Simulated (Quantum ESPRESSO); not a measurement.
```cif
data_mnpd
_symmetry_space_group_name_H-M 'P4/mmm'
_symmetry_Int_Tables_number 123
_cell_length_a 2.8770
_cell_length_b 2.8770
_cell_length_c 3.5850
_cell_angle_alpha 90.000
_cell_angle_beta 90.000
_cell_angle_gamma 90.000
_cell_volume 29.67
loop_
_atom_site_label
_atom_site_type_symbol
_atom_site_symmetry_multiplicity
_atom_site_Wyckoff_symbol
_atom_site_fract_x
_atom_site_fract_y
_atom_site_fract_z
_atom_site_occupancy
Mn1 Mn 1 a 0.00000 0.00000 0.00000 1
Pd1 Pd 1 d 0.50000 0.50000 0.50000 1
_calc_subject 'Fixed-spin-moment curve of MnPd'
_calc_method 'LDA; plane waves with GBRV 1.5 LDA potentials, no spin-orbit coupling (and 1 further level or step)'
_calc_program 'Quantum ESPRESSO 7.5'
_calc_settings_of_one_run 'GBRV 1.5 LDA, potential files Pd: pd_lda_v1.4.uspp.F.UPF, Mn: mn_lda_v1.5.uspp.F.UPF, cutoff 544.23 eV, 10×10×10 k-mesh, 24 bands, fermi-dirac occupations, smearing width 0.136 eV, collinear spin, SCF threshold 4.00e-9, starting moments 3.5 0 μB'
_calc_cost '13 runs, 18 min in all on 2 MPI ranks of Intel Xeon Platinum 8259CL at 2.50GHz (Skylake/Cascade Lake), shared host (the runs of this entry)'
_calc_notes 'The run is spin-polarised, with a total moment of 4.27 μB a cell (absolute 4.31). The cell holds one seeded atom, so opposed orders, which may lie lower, cannot form in it.'
_calc_moment_of_the_free_run '4.27 μB a cell'
_calc_energy_at_zero_total_moment '914 meV a cell over the lowest'
_calc_delta_e_delta_m2_from_the_lowest_point_to_4p61_and_to_4p03_mu_b '525 and 357 meV/μB²'
```

[Logs and program files are shortened in this print: banners, set-up blocks, solver, clock and traceback lines can be left out without a mark of their own.]

[Logs are printed without paths, hosts, clocks, repeated set-up lines and the standing remarks that a program may print on its own settings, such as how far it seeks lower states.]

[Hosts, paths, dates, database ids (printed as entryN), source tags and the programs' standing remarks are cut or masked in the printed files.]

[Where a cell is said to come from a database of computed structures, the database is the Materials Project.]
